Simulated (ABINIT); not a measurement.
# PbS (R3m): G0W0 with ABINIT, start to end

How does a plane-wave GW calculation on PbS (R3m) run from the first input to the gap?

Main program and level: ABINIT 10.8.3; LDA and many-body steps on it, plane waves.

Report form: the programs' logs are mostly left out.

## Step 1: Set-up

It takes space group R3m (No. 160, trigonal). Conventional cell: a = 4.225 Å, b = 4.225 Å, c = 10.356 Å, α = 90.00°, β = 90.00°, γ = 120.00°. Nearest to Pb lie 6 S at 2.96 to 3.02 Å. S has 6 Pb at 2.96 to 3.02 Å nearest. Farther neighbours and most contacts between anions are not listed.

The cell and positions are those that the Materials Project relaxed with its own functionals (PBE, PBE+U or r2SCAN), kept fixed. This is not the form that PbS usually takes at ambient conditions. Spin-orbit coupling is left out unless a step names it.

## Step 2: Ground state

This step: ABINIT 10.8.3; DFT, LDA, plane waves, norm-conserving pseudopotentials.

The ground-state density comes first.

Contents of run.abi:

```
acell 3*1.0 Angstrom
rprim 
  2.112661705785 1.219745804520 3.451916251808
  -2.112661705785 1.219745804520 3.451916251808
  0.000000000000 -2.439491609106 3.451916251784
ntypat 2
znucl 82 16
natom 2
typat 1 2
xred 
  0.980565780000 0.980565780000 0.980565780000
  0.475035550000 0.475035550000 0.475035550000
pp_dirpath "pseudos"
pseudos "Pb.upf, S.upf"
ecut 32
ngkpt 6 6 6
nshiftk 1
shiftk 0 0 0
kptopt 1
chksymbreak 0
nband 19
occopt 1
tolvrs 1e-10
nstep 60
prtwf 0
optforces 0
optstress 0
indata_prefix "in"
outdata_prefix "out"
tmpdata_prefix "tmp"
```

Started as:

```
OMP_NUM_THREADS=1 mpirun -n 8 abinit run.abi > log
```

Elapsed: 21 s, on 8 MPI ranks of Arm Neoverse N1, shared host; peak memory 0.61 GiB; 2.8 min of CPU time.

Numbers from this step:

| Item | Value |
| --- | --- |
| total energy | -6008.4488 eV |
| gap | 0.3282 eV |
| k of the valence top | 0.5, 0, 0 |
| k of the conduction bottom | 0.5, 0, 0 |
| least direct gap | 0.3282 eV |

The gap is direct, at (0.500, 0.000, 0.000).

## Step 3: Bands along the symmetry lines

The cheap functional maps the bands first; the places of the edges decide which points the dearer methods must see.

Contents of run.abi:

```
acell 3*1.0 Angstrom
rprim 
  2.112661705785 1.219745804520 3.451916251808
  -2.112661705785 1.219745804520 3.451916251808
  0.000000000000 -2.439491609106 3.451916251784
ntypat 2
znucl 82 16
natom 2
typat 1 2
xred 
  0.980565780000 0.980565780000 0.980565780000
  0.475035550000 0.475035550000 0.475035550000
pp_dirpath "pseudos"
pseudos "Pb.upf, S.upf"
ecut 32
iscf -2
irdden 1
kptopt 0
nkpt 59
kpt 
  0.00000000 0.00000000 0.00000000
  0.06250000 0.06250000 0.06250000
  0.12500000 0.12500000 0.12500000
  0.18750000 0.18750000 0.18750000
  0.25000000 0.25000000 0.25000000
  0.31250000 0.31250000 0.31250000
  0.37500000 0.37500000 0.37500000
  0.43750000 0.43750000 0.43750000
  0.50000000 0.50000000 0.50000000
  0.53126179 0.46873821 0.50000000
  0.56252358 0.43747642 0.50000000
  0.59378537 0.40621463 0.50000000
  0.62504716 0.37495284 0.50000000
  0.65630895 0.34369105 0.50000000
  0.68757074 0.31242926 0.50000000
  0.71883253 0.28116747 0.50000000
  0.75009432 0.24990568 0.50000000
  0.50000000 -0.24990568 0.24990568
  0.50000000 -0.21866747 0.21866747
  0.50000000 -0.18742926 0.18742926
  0.50000000 -0.15619105 0.15619105
  0.50000000 -0.12495284 0.12495284
  0.50000000 -0.09371463 0.09371463
  0.50000000 -0.06247642 0.06247642
  0.50000000 -0.03123821 0.03123821
  0.50000000 0.00000000 0.00000000
  0.43750000 0.00000000 0.00000000
  0.37500000 0.00000000 0.00000000
  0.31250000 0.00000000 0.00000000
  0.25000000 0.00000000 0.00000000
  0.18750000 0.00000000 0.00000000
  0.12500000 0.00000000 0.00000000
  0.06250000 0.00000000 0.00000000
  0.00000000 0.00000000 0.00000000
  0.04686911 -0.04686911 0.00000000
  0.09373821 -0.09373821 0.00000000
  0.14060732 -0.14060732 0.00000000
  0.18747642 -0.18747642 0.00000000
  0.23434552 -0.23434552 0.00000000
  0.28121463 -0.28121463 0.00000000
  0.32808373 -0.32808373 0.00000000
  0.37495284 -0.37495284 -0.00000000
  0.62504716 0.00000000 0.37495284
  0.60941627 0.00000000 0.39058373
  0.59378537 0.00000000 0.40621463
  0.57815448 0.00000000 0.42184552
  0.56252358 0.00000000 0.43747642
  0.54689268 0.00000000 0.45310732
  0.53126179 0.00000000 0.46873821
  0.51563090 0.00000000 0.48436910
  0.50000000 0.00000000 0.50000000
  0.43750000 0.00000000 0.43750000
  0.37500000 0.00000000 0.37500000
  0.31250000 0.00000000 0.31250000
  0.25000000 0.00000000 0.25000000
  0.18750000 0.00000000 0.18750000
  0.12500000 0.00000000 0.12500000
  0.06250000 0.00000000 0.06250000
  0.00000000 0.00000000 0.00000000
istwfk *1
nband 21
nbdbuf 2
tolwfr 1e-08
nstep 40
prtwf 0
prtvol 0
indata_prefix "in"
outdata_prefix "out"
tmpdata_prefix "tmp"
```

The job ended after 26 s (8 MPI ranks; peak memory 0.55 GiB).

This step gave:

```yaml
gap: 0.3282 eV
k_of_the_valence_top: 0.5, 0, 0
k_of_the_conduction_bottom: 0.5, 0, 0
least_direct_gap: 0.3282 eV
```

The gap is 0.328 eV, as in the run before at this level.

Electronic bands along the path, in eV, zero at the top of the highest filled band:

| point | band 11 | band 12 | band 13 | band 14 | band 15 | band 16 | band 17 | band 18 |
| --- | --- | --- | --- | --- | --- | --- | --- | --- |
| Γ | -6.12 | -2.00 | -2.00 | -1.99 | 5.02 | 5.04 | 5.04 | 6.75 |
| halfway | -7.44 | -1.84 | -1.84 | -1.11 | 2.28 | 3.16 | 3.16 | 6.79 |
| T | -8.77 | -1.61 | -1.61 | -0.04 | 0.37 | 1.94 | 1.94 | 8.50 |
| halfway | -8.42 | -3.28 | -2.86 | -0.90 | 1.51 | 3.35 | 3.95 | 7.92 |
| H2 | -7.94 | -4.24 | -4.23 | -0.91 | 2.12 | 4.60 | 4.60 | 8.05 |
| jump to H0 | -7.94 | -4.24 | -4.23 | -0.91 | 2.12 | 4.60 | 4.60 | 8.05 |
| halfway | -8.43 | -3.28 | -2.85 | -0.90 | 1.51 | 3.34 | 3.96 | 7.92 |
| L | -8.78 | -1.61 | -1.61 | 0.00 | 0.33 | 1.94 | 1.94 | 8.51 |
| halfway | -7.44 | -1.84 | -1.84 | -1.11 | 2.28 | 3.16 | 3.16 | 6.79 |
| Γ | -6.12 | -2.00 | -2.00 | -1.99 | 5.02 | 5.04 | 5.04 | 6.75 |
| halfway | -7.68 | -2.92 | -1.54 | -0.53 | 1.41 | 2.46 | 4.09 | 7.50 |
| S0 | -7.97 | -4.58 | -2.76 | -2.38 | 3.27 | 4.05 | 4.95 | 6.16 |
| jump to S2 | -7.97 | -4.58 | -2.76 | -2.38 | 3.27 | 4.05 | 4.95 | 6.16 |
| halfway | -7.49 | -4.89 | -3.13 | -3.00 | 3.87 | 5.05 | 5.30 | 5.46 |
| F | -7.25 | -4.99 | -3.26 | -3.25 | 3.87 | 5.43 | 5.52 | 5.54 |
| halfway | -7.23 | -2.66 | -2.65 | -1.62 | 2.37 | 4.62 | 4.80 | 4.94 |
| Γ | -6.12 | -2.00 | -2.00 | -1.99 | 5.02 | 5.04 | 5.04 | 6.75 |

## Step 4: Empty states on the mesh, 4×4×4 mesh, 58 bands

The sums over transitions need many empty states on a uniform mesh; this step solves for them.

Contents of run.abi:

```
acell 3*1.0 Angstrom
rprim 
  2.112661705785 1.219745804520 3.451916251808
  -2.112661705785 1.219745804520 3.451916251808
  0.000000000000 -2.439491609106 3.451916251784
ntypat 2
znucl 82 16
natom 2
typat 1 2
xred 
  0.980565780000 0.980565780000 0.980565780000
  0.475035550000 0.475035550000 0.475035550000
pp_dirpath "pseudos"
pseudos "Pb.upf, S.upf"
ecut 32
ngkpt 4 4 4
nshiftk 1
shiftk 0 0 0
kptopt 1
chksymbreak 0
iscf -2
irdden 1
istwfk *1
nband 58
nbdbuf 4
tolwfr 1e-09
nstep 60
prtvol 0
indata_prefix "in"
outdata_prefix "out"
tmpdata_prefix "tmp"
```

Run time: 19 s. Hardware: 8 MPI ranks; peak memory 0.53 GiB.

This step gave:

- gap: 0.3282 eV
- k of the valence top: 0.5, 0, 0
- k of the conduction bottom: 0.5, 0, 0
- least direct gap: 0.3282 eV
- k points computed: 13
- lowest point of the top converged band, above the valence top: 37.54 eV

On this mesh the gap is 0.328 eV.

## Step 5: Screening, 4×4×4 mesh, 54 bands, screening to 108.8 eV

The RPA dielectric matrix is built and inverted for each q.

This step: RPA screening on LDA, plane waves, norm-conserving pseudopotentials.

run.abi: that of step 4 with these lines changed.

```diff
@@ -20,10 +20,11 @@
 chksymbreak 0
-iscf -2
-irdden 1
 istwfk *1
-nband 58
-nbdbuf 4
-tolwfr 1e-09
-nstep 60
-prtvol 0
+occopt 1
+irdwfk 1
+optdriver 3
+nband 54
+ecuteps 4
+inclvkb 2
+awtr 1
+symchi 1
 indata_prefix "in"
```

The job ended after 28 s (8 MPI ranks; peak memory 1.3 GiB; 3.8 min of CPU time).

This step gave:

* ε∞ with local fields, on this mesh, along the program's q direction: 71.09
* the same without local fields: 77.57
* plasma frequency: 26.90 eV
* plane waves in the screening matrix: 137

Local fields lower ε∞ by 8 %. On a Γ-centred mesh this coarse the value itself is usually too large, while a short band sum pulls it down.

## Step 6: Self-energy, 4×4×4 mesh, 54 bands, screening to 108.8 eV

The self-energy is evaluated for the states that the input lists, and the levels follow from it, in one-shot runs by the linearised quasiparticle equation.

This step: G0W0 on LDA, plane waves, norm-conserving pseudopotentials.

run.abi: that of step 5 with these lines changed.

```diff
@@ -23,8 +23,17 @@
 irdwfk 1
-optdriver 3
+optdriver 4
 nband 54
+gwcalctyp 0
+ecutsigx 32
+symsigma 1
+nkptgw 2
+kptgw 
+  0.5000000000 0.0000000000 0.0000000000
+  0.0000000000 0.0000000000 0.0000000000
+bdgw 
+  13 16
+  12 17
 ecuteps 4
-inclvkb 2
-awtr 1
-symchi 1
+irdscr 1
+ppmodel 1
 indata_prefix "in"
```

Elapsed: 7.1 s, on 8 MPI ranks; peak memory 0.95 GiB.

Numbers from this step:

- G0W0 gap on the points computed: 0.6370 eV
- starting gap on the mesh: 0.3282 eV
- k of the valence top: 0.5, 0, 0
- k of the conduction bottom: 0.5, 0, 0
- Z at the valence top: 0.782
- Z at the conduction bottom: 0.805
- least direct G0W0 gap on the computed points: 0.6370 eV

The gap on the mesh goes from 0.33 eV to 0.64 eV, a correction of +0.31 eV.

Limits: finite bands, cutoff and mesh; model gap, bands may invert with spin-orbit coupling; no spin-orbit coupling; coarse k mesh. v1 is the top filled band, c1 the lowest empty one. Levels before and after the correction, in eV, zero at the valence-band top of each column:

|  | conduction bottom | valence top |
| --- | --- | --- |
| Kohn-Sham | 0.33 | 0.00 |
| G0W0 | 0.64 | 0.00 |

|  | level | energy (eV) |
| --- | --- | --- |
| Kohn-Sham | (0.5 0 0) v2 | -1.610 |
| Kohn-Sham | (0.5 0 0) v1 | 0.000 |
| Kohn-Sham | (0.5 0 0) c1 | 0.328 |
| Kohn-Sham | (0.5 0 0) c2 | 1.938 |
| G0W0 | (0.5 0 0) v2 | -1.933 |
| G0W0 | (0.5 0 0) v1 | 0.000 |
| G0W0 | (0.5 0 0) c1 | 0.637 |
| G0W0 | (0.5 0 0) c2 | 2.495 |

## Step 7: Where the time went

Times are wall times on 8 MPI ranks of Arm Neoverse N1, shared host, good to a factor of about two.

| step | time | share | memory (GiB) |
| --- | --- | --- | --- |
| ground state | 21 s | 21 % | 0.61 |
| bands along the symmetry lines | 26 s | 25 % | 0.55 |
| empty states on the mesh | 19 s | 19 % | 0.53 |
| screening | 28 s | 28 % | 1.3 |
| self-energy | 7.1 s | 7 % | 0.95 |

## Step 8: Outcome

```yaml
lda_gap: 0.33 eV, direct
g0w0_gap_on_the_mesh: 0.64 eV
gw_settings: 4×4×4 mesh, 54 bands, screening to 108.8 eV, Godby-Needs plasmon pole
known_limits: not at the basis limit; model gap, bands may invert with spin-orbit coupling; mesh may overstate the screening; no spin-orbit coupling; coarse k mesh
```

G0W0 moves the gap on the mesh from 0.33 eV to 0.64 eV (+0.31 eV), with Z of 0.78 and 0.81 at the edges. Local fields lower the RPA ε∞ on this mesh from 77.57 to 71.09; a Γ-centred mesh this coarse tends to raise both, most where the direct gap is narrow, while a short band sum lowers them. Only 2 of the mesh's irreducible points were corrected, so a valley elsewhere could overtake. Bands and cutoff are finite, so the gap is not at the basis limit. The miss can reach some tenths of an eV and take either sign; the mesh is an error of its own. In the G0W0 run levels were corrected at 2 k points alone, so a gap called «on the mesh» is the least over those, and an edge elsewhere would be missed. The 4×4×4 mesh is coarse for this cell, which bears on the long-range parts of exchange and screening. Where an edge is built on 6p states of lead, bismuth or thallium, scalar-relativistic gaps usually stand too wide, by a few tenths to over one eV. With atoms this heavy and so narrow a gap, spin-orbit coupling can invert the bands. These scalar-relativistic gaps are then model values, not to be set against experiment, and a spin-orbit change taken from DFT can't simply be added. The RPA ε∞ on this mesh reaches over 25; with a narrow direct gap a coarse mesh can overstate it, and the correction is then too small.

[Paths, hosts, dates, memory and timing lines, banners, echoed tables and standing remarks are left out of the program output.]

[Logs are printed without paths, hosts, clocks, repeated set-up lines and the standing remarks that a program may print on its own settings, such as how far it seeks lower states.]

[Runs of the session that timed out or met a known fault of the program may be left out.]

[Hosts, paths, dates, database ids (printed as entryN), source tags and the programs' standing remarks are cut or masked in the printed files.]

[G0W0 gaps are taken among the corrected bands and points alone; a level outside them can change the order at an edge.]

[Where the unnamed code stands beside ABINIT at settings called matched, ABINIT's density can come from a denser mesh and the files from another edition; pairs whose starting gaps differed by over 0.03 eV were left out, so agreement reads better than it is.]
